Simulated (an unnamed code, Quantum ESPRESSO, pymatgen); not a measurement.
# Ba2NiWO6: relaxed cells against the measured structure, part 2 of 2

The experiment: a structure determination of Ba2NiWO6 (Kristallografiya 19 386 1974; from the Crystallography Open Database) gives coordinates of symmetry Fm-3m and, in the standard setting, a = 8.0660 Å; the temperature isn't stated. Of 1 other database entry left by a screen for date, conditions and known doubts (one for each paper, copies merged, outliers from papers on other subjects dropped), 1 agrees within 0.3 % on the edges; its volume differs by -0.1 %. The calculations give a static lattice, without the thermal and zero-point expansion that the measured cell holds, so a cell somewhat smaller than measured can be the better one. How near does each level of theory come, and at what cost?

Plane-wave DFT relaxations.

So far, conv a (Å): step 2 (PBEsol, the base run) 8.00; step 3 (LDA) 7.92.

## Step 4: PBEsol, fixed cell

Level of this step: DFT, PBEsol, plane waves, PAW files of the set soft_1, scalar-relativistic, ferromagnetic start, ions relaxed in the starting cell, no thermal or zero-point expansion; PAW set soft_1 (unnamed code).

Holding the measured cell shows how hard the functional pushes on it, and relaxing the atoms shows whether the given positions are at rest.

Contents of input.yaml:

```yaml
crystal:
  lattice:
    - [0.0, 4.033, 4.033]
    - [4.033, 0.0, 4.033]
    - [4.033, 4.033, 0.0]
  atoms:
    - { symbol: Ba, position: [0.25, 0.25, 0.25] }
    - { symbol: Ba, position: [0.75, 0.75, 0.75] }
    - { symbol: Ni, position: [0.5, 0.5, 0.5], spin: 1.0 }
    - { symbol: W, position: [0.0, 0.0, 0.0] }
    - { symbol: O, position: [0.77, 0.23, 0.23] }
    - { symbol: O, position: [0.23, 0.77, 0.23] }
    - { symbol: O, position: [0.23, 0.77, 0.77] }
    - { symbol: O, position: [0.77, 0.23, 0.77] }
    - { symbol: O, position: [0.23, 0.23, 0.77] }
    - { symbol: O, position: [0.77, 0.77, 0.23] }
magnetization:
  spin_polarized: true
kpoints:
  mp_grid: { grid: [6, 6, 6] }
scf:
  occupations: { method: fermi_dirac, width: 0.05 }
hamiltonian:
  xc: pbesol
  pseudopotentials: { kind: paw, paw: { folder: soft_1 }, xc_functional: pbe }
relax:
  f_tol: 0.01
  max_steps: 60
output:
  forces: true
  stress: true
```

Started as:

```
$ dft run input.yaml --threads 4 --pin off --max-ram 16384MiB --backend cpu --events-out ev --progress --plain --runs-dir out
```

Numbers of over 12 decimals in the logs are rounded to 6 here.

The program printed:

```text
[...]
- { symbol: Ni, position: [0.5, 0.5, 0.5] }
[...]
- { symbol: O, position: [0.760122, 0.239878, 0.239878] }
    - { symbol: O, position: [0.239878, 0.760122, 0.239878] }
    - { symbol: O, position: [0.239878, 0.760122, 0.760122] }
    - { symbol: O, position: [0.760122, 0.239878, 0.760122] }
    - { symbol: O, position: [0.239878, 0.239878, 0.760122] }
    - { symbol: O, position: [0.760122, 0.760122, 0.239878] }
[key lines of the parts left out:]
SCF converged after 7 iterations
Magnetization: 2.0000 μB (45.0000 up, 43.0000 down)
Free energy (F): -31161.595656 eV
Fermi energy:    11.815408 eV
P = ⅓ Tr σ = -3.2250 GPa (-32.250 kbar)
```

Run time: 13 s. Hardware: 4 threads of Arm Neoverse V2, shared host; peak memory 0.66 GiB; 49 s of CPU time.

Fixed cell: the pressure is -3.2 GPa, so this level wants a smaller cell; atoms move by 0.080 Å at most.

## Step 5: PBEsol+U (Ni 6 eV)

A Hubbard U localises the open shell, which usually raises moments and volume.

input.yaml: that of step 4 with these lines changed.

```diff
@@ -25,2 +25,5 @@
   pseudopotentials: { kind: paw, paw: { folder: soft_1 }, xc_functional: pbe }
+  hubbard:
+    sites: [{ species: Ni, l: d, u_eff: 6.0 }]
+    projectors: ortho-atomic
 relax:
@@ -28,2 +31,3 @@
   max_steps: 60
+  cell: { stress_tol: 0.02 }
 output:
```

The program printed:

```text
[...]
Crystal: 10 atoms, lattice volume = 131.194 Å³
Basis set: ecut = 420 eV, 2637 PW (Γ), exchange–correlation on 80×80×80 points (8 copies of the dense FFT grid, shifted against one another)
Bands: 55, of which v1, the nominal top of the filled ones, is band 44 counted from 1 (43 counted from 0)
Symmetry: 48 space group operations
[...]
- { symbol: Ni, position: [0.5, 0.5, 0.5] }
[...]
- { symbol: O, position: [0.760637, 0.239363, 0.239363] }
    - { symbol: O, position: [0.239363, 0.760637, 0.239363] }
    - { symbol: O, position: [0.239363, 0.760637, 0.760637] }
    - { symbol: O, position: [0.760637, 0.239363, 0.760637] }
    - { symbol: O, position: [0.239363, 0.239363, 0.760637] }
    - { symbol: O, position: [0.760637, 0.760637, 0.239363] }
[key lines of the parts left out:]
SCF converged after 4 iterations
Magnetization: 2.0000 μB (45.0000 up, 43.0000 down)
Free energy (F): -31160.480961 eV
Fermi energy:    12.221767 eV
P = ⅓ Tr σ = -0.0010 GPa (-0.010 kbar)
```

Wall time 38 s (4 threads); peak memory 1.3 GiB; 2.4 min of CPU time.

Conventional cell: a = 8.0432 Å (-0.28 %); volume 13.008 Å³ an atom; total moment 2.00 μB a primitive cell.

PBEsol+U (Ni 6 eV): volume error -0.8 %, against -2.3 % for PBEsol; the edges move by 0.49 % at most.

## Step 6: r2SCAN

The meta-GGA r2SCAN adds the kinetic-energy density and is more flexible than a GGA; it wants a higher cutoff. The cutoff is 500 eV.

input.yaml: that of step 5 with these lines changed.

```diff
@@ -23,7 +23,4 @@
 hamiltonian:
-  xc: pbesol
-  pseudopotentials: { kind: paw, paw: { folder: soft_1 }, xc_functional: pbe }
-  hubbard:
-    sites: [{ species: Ni, l: d, u_eff: 6.0 }]
-    projectors: ortho-atomic
+  xc: r2scan
+  pseudopotentials: { kind: paw, paw: { folder: soft_1 } }
 relax:
```

The program printed:

```text
[...]
Crystal: 10 atoms, lattice volume = 131.194 Å³
Basis set: ecut = 500 eV, 3383 PW (Γ), exchange–correlation on 180×180×180 points (64 copies of the dense FFT grid, shifted against one another)
Bands: 55, of which v1, the nominal top of the filled ones, is band 44 counted from 1 (43 counted from 0)
Symmetry: 48 space group operations
[...]
- { symbol: Ni, position: [0.5, 0.5, 0.5] }
[...]
- { symbol: O, position: [0.760984, 0.239016, 0.239016] }
    - { symbol: O, position: [0.239016, 0.760984, 0.239016] }
    - { symbol: O, position: [0.239016, 0.760984, 0.760984] }
    - { symbol: O, position: [0.760984, 0.239016, 0.760984] }
    - { symbol: O, position: [0.239016, 0.239016, 0.760984] }
    - { symbol: O, position: [0.760984, 0.760984, 0.239016] }
[key lines of the parts left out:]
SCF converged after 9 iterations
Magnetization: 2.0000 μB (45.0000 up, 43.0000 down)
Free energy (F): -31594.881353 eV
Fermi energy:    12.075262 eV
P = ⅓ Tr σ = -0.0009 GPa (-0.009 kbar)
```

Run time: 41 s. Hardware: 4 threads; peak memory 1.1 GiB.

The PAW files were generated with PBE; the program regenerates their frozen core for this functional.

Conventional cell: a = 8.0720 Å (+0.07 %); volume 13.149 Å³ an atom; total moment 2.00 μB a primitive cell.

r2SCAN: volume error +0.2 %, against -2.3 % for PBEsol; the edges move by 0.85 % at most.

## Step 7: PBEsol (QE, PseudoDojo)

Another program, Quantum ESPRESSO, with other potentials tests how much of the PBEsol result belongs to the implementation.

Contents of pw.in:

```
&control
  calculation = 'vc-relax'
  pseudo_dir = './'
  outdir = './tmp'
  disk_io = 'none'
  tstress = .true.
  tprnfor = .true.
  forc_conv_thr = 3.89e-04
  etot_conv_thr = 1.0e-4
  nstep = 60
/
&system
  ibrav = 0
  nat = 10
  ntyp = 4
  ecutwfc = 84
  ecutrho = 336
  occupations = 'smearing'
  smearing = 'fd'
  degauss = 0.00367
  nspin = 2
  starting_magnetization(2) = 0.40
/
&electrons
  conv_thr = 5.0e-08
  mixing_beta = 0.4
  electron_maxstep = 120
/
&ions
/
&cell
  press_conv_thr = 0.15
/
ATOMIC_SPECIES
  Ba 137.327 Ba.upf
  Ni 58.693 Ni.upf
  W 183.840 W.upf
  O 15.999 O.upf
CELL_PARAMETERS angstrom
  0.00000000 4.03300000 4.03300000
  4.03300000 0.00000000 4.03300000
  4.03300000 4.03300000 0.00000000
ATOMIC_POSITIONS crystal
  Ba 0.25000000 0.25000000 0.25000000
  Ba 0.75000000 0.75000000 0.75000000
  Ni 0.50000000 0.50000000 0.50000000
  W 0.00000000 0.00000000 0.00000000
  O 0.77000000 0.23000000 0.23000000
  O 0.23000000 0.77000000 0.23000000
  O 0.23000000 0.77000000 0.77000000
  O 0.77000000 0.23000000 0.77000000
  O 0.23000000 0.23000000 0.77000000
  O 0.77000000 0.77000000 0.23000000
K_POINTS automatic
  6 6 6 0 0 0
```

Started as:

```
$ OMP_NUM_THREADS=1 mpirun -n 4 pw.x -nk 4 -in pw.in > pw.x.log
```

The program printed:

```text
Program PWSCF v.7.5 starts

     This program is part of the open-source Quantum ESPRESSO suite
     for quantum simulation of materials; please cite
         "P. Giannozzi et al., J. Phys.:Condens. Matter 21 395502 (2009);
         "P. Giannozzi et al., J. Phys.:Condens. Matter 29 465901 (2017);
         "P. Giannozzi et al., J. Chem. Phys. 152 154105 (2020);
          URL
[...]
0.00000000  -0.00001448  -0.00000000            0.00       -2.13       -0.00
   0.00000000  -0.00000000  -0.00001448            0.00       -0.00       -2.13

     Message from routine punch:
     Nothing written, as per user request (disk_io='none')

     [... timings left out ...]
=------------------------------------------------------------------------------=
   JOB DONE.
=------------------------------------------------------------------------------=
[key lines of the parts left out:]
!    total energy              =    -797.91787180 Ry
total magnetization       =     2.00 Bohr mag/cell
the Fermi energy is    12.4225 ev
convergence has been achieved in  14 iterations
```

Conventional cell: a = 8.0000 Å (-0.82 %); volume 12.800 Å³ an atom; total moment 2.00 μB a primitive cell.

PBEsol (QE, PseudoDojo): volume error -2.4 %, against -2.3 % for PBEsol; the edges move by 0.05 % at most.

## Step 8: r2SCAN+rVV10

Semilocal functionals miss long-range dispersion, so an attractive term is added, which should shrink the cell. rVV10 is a nonlocal functional of the density, not a sum over atom pairs. The cutoff is 500 eV.

input.yaml: that of step 6 with these lines changed.

```diff
@@ -25,2 +25,3 @@
   pseudopotentials: { kind: paw, paw: { folder: soft_1 } }
+  dispersion: rvv10
 relax:
```

Started as:

```
$ dft run input.yaml --threads 4 --pin off --max-ram 16384MiB --backend cpu --events-out ev --progress --plain --runs-dir out
```

The program printed:

```text
[...]
Crystal: 10 atoms, lattice volume = 131.194 Å³
Basis set: ecut = 500 eV, 3383 PW (Γ), exchange–correlation on 192×192×192 points (64 copies of the dense FFT grid, shifted against one another)
Bands: 55, of which v1, the nominal top of the filled ones, is band 44 counted from 1 (43 counted from 0)
Symmetry: 48 space group operations
[...]
- { symbol: Ni, position: [0.500000, 0.500000, 0.500000] }
[...]
- { symbol: O, position: [0.760370, 0.239630, 0.239630] }
    - { symbol: O, position: [0.239630, 0.760370, 0.239630] }
    - { symbol: O, position: [0.239630, 0.760370, 0.760370] }
    - { symbol: O, position: [0.760370, 0.239630, 0.760370] }
    - { symbol: O, position: [0.239630, 0.239630, 0.760370] }
    - { symbol: O, position: [0.760370, 0.760370, 0.239630] }
[key lines of the parts left out:]
SCF converged after 14 iterations
Magnetization: 2.0000 μB (45.0000 up, 43.0000 down)
Free energy (F): -31585.326634 eV
Fermi energy:    12.307927 eV
P = ⅓ Tr σ = 0.0181 GPa (0.181 kbar)
```

Run time: 52 s. Hardware: 4 threads; peak memory 1.2 GiB.

Conventional cell: a = 8.0401 Å (-0.32 %); volume 12.993 Å³ an atom; total moment 2.00 μB a primitive cell.

r2SCAN+rVV10: volume error -1.0 %, against +0.2 % for r2SCAN; the edges move by 0.40 % at most.

## Step 9: PBEsol-D3(BJ)

A dispersion term is added to PBEsol, to see how much it pulls the cell in.

input.yaml: that of step 8 with these lines changed.

```diff
@@ -23,5 +23,5 @@
 hamiltonian:
-  xc: r2scan
-  pseudopotentials: { kind: paw, paw: { folder: soft_1 } }
-  dispersion: rvv10
+  xc: pbesol
+  pseudopotentials: { kind: paw, paw: { folder: soft_1 }, xc_functional: pbe }
+  dispersion: d3bj
 relax:
```

The program printed:

```text
[...]
Crystal: 10 atoms, lattice volume = 131.194 Å³
Basis set: ecut = 420 eV, 2637 PW (Γ), exchange–correlation on 80×80×80 points (8 copies of the dense FFT grid, shifted against one another)
Bands: 55, of which v1, the nominal top of the filled ones, is band 44 counted from 1 (43 counted from 0)
Symmetry: 48 space group operations
[...]
- { symbol: W, position: [-5.161587332437798e-19, 1.70708747713437e-19, 0] }
    - { symbol: O, position: [0.758143, 0.241857, 0.241857] }
    - { symbol: O, position: [0.241857, 0.758143, 0.241857] }
    - { symbol: O, position: [0.241857, 0.758143, 0.758143] }
    - { symbol: O, position: [0.758143, 0.241857, 0.758143] }
    - { symbol: O, position: [0.241857, 0.241857, 0.758143] }
    - { symbol: O, position: [0.758143, 0.758143, 0.241857] }
[key lines of the parts left out:]
SCF converged after 8 iterations
Magnetization: 2.0000 μB (45.0000 up, 43.0000 down)
Free energy (F): -31164.061400 eV
Fermi energy:    12.698387 eV
P = ⅓ Tr σ = 0.0000 GPa (0.000 kbar)
```

It took 28 s on 4 threads; peak memory 0.66 GiB; 1.7 min of CPU time.

Conventional cell: a = 7.9486 Å (-1.46 %); volume 12.555 Å³ an atom; total moment 2.00 μB a primitive cell.

PBEsol-D3(BJ): volume error -4.3 %, against -2.3 % for PBEsol; the edges move by 0.69 % at most.

## Step 10: All runs together

| run | Δa (%) | ΔV (%) | largest atom shift from the start (Å) | wall time |
| --- | --- | --- | --- | --- |
| PBEsol | -0.77 | -2.3 | 0.087 | 30 s |
| LDA | -1.83 | -5.4 | 0.096 | 27 s |
| PBEsol+U (Ni 6 eV) | -0.28 | -0.8 | 0.075 | 38 s |
| r2SCAN | +0.07 | +0.2 | 0.073 | 41 s |
| PBEsol (QE, PseudoDojo) | -0.82 | -2.4 | 0.087 | – |
| r2SCAN+rVV10 | -0.32 | -1.0 | 0.077 | 52 s |
| PBEsol-D3(BJ) | -1.46 | -4.3 | 0.094 | 28 s |

Shifts are changes of fractional coordinates times the final cell. The unnamed code times are on 4 threads of Arm Neoverse V2, shared host.

## Step 11: Results

```
measured volume                            : 13.119 Å³ an atom
range over the levels shown, base settings : -5.4 to +0.2 %
a, r2SCAN                                  : 8.0720 Å (measured 8.0660 Å)
```

**Reading.** Among the levels shown here at base settings, second runs of a level in another program or with other potentials apart, nearest the measured volume is r2SCAN (+0.2 %) and furthest LDA (-5.4 %). Thermal and zero-point motion add to the measured volume, from a few tenths of a percent in stiff or open networks to a few percent in soft salts, soft metals and crystals of the lightest elements, and a static lattice lacks it, so the fair target lies somewhat below the measured value, by an amount that wasn't calculated. The order among levels that lie close together is therefore not settled, and convergence was looked at for the base level at most. PBEsol adds 3.1 points of volume to LDA, and both lie below the measurement. Dispersion changes the volume by -1.2 points in r2SCAN+rVV10 and -2.0 points in PBEsol-D3(BJ). PBEsol (QE, PseudoDojo) lands -0.2 points from the PBEsol run in the unnamed code; its own cutoff and mesh weren't tested. The U moves the volume by +1.4 points, the total moment from 2.00 to 2.00 μB and the absolute one from 2.10 to 2.05 μB; what a given U does depends on the projectors. All magnetic runs start ferromagnetic and no other order was tried. Where the real compound is an antiferromagnet or a paramagnet, as most 3d oxides, halides and chalcogenides are, the errors mix the functional with the wrong order and are no fair test of it. No run shown here has spin-orbit coupling, which can matter for elements this heavy. Among the unnamed-code levels shown, wall times run from 27 s (LDA) to 52 s (r2SCAN+rVV10); they depend on the number of relaxation steps and on a shared host as well as on the functional. The series held 17 more runs that this account leaves out, of which 7 used unsound settings on purpose. A further level at base settings is among them, so «nearest», «furthest» and the ranges hold for the levels shown alone.

[Logs are printed without paths, hosts, clocks, repeated set-up lines and the standing remarks that a program may print on its own settings, such as how far it seeks lower states.]

[Hosts, paths, dates, database ids (printed as entryN), source tags and the programs' standing remarks are cut or masked in the printed files.]

[Quantum ESPRESSO's closing line is left out.]
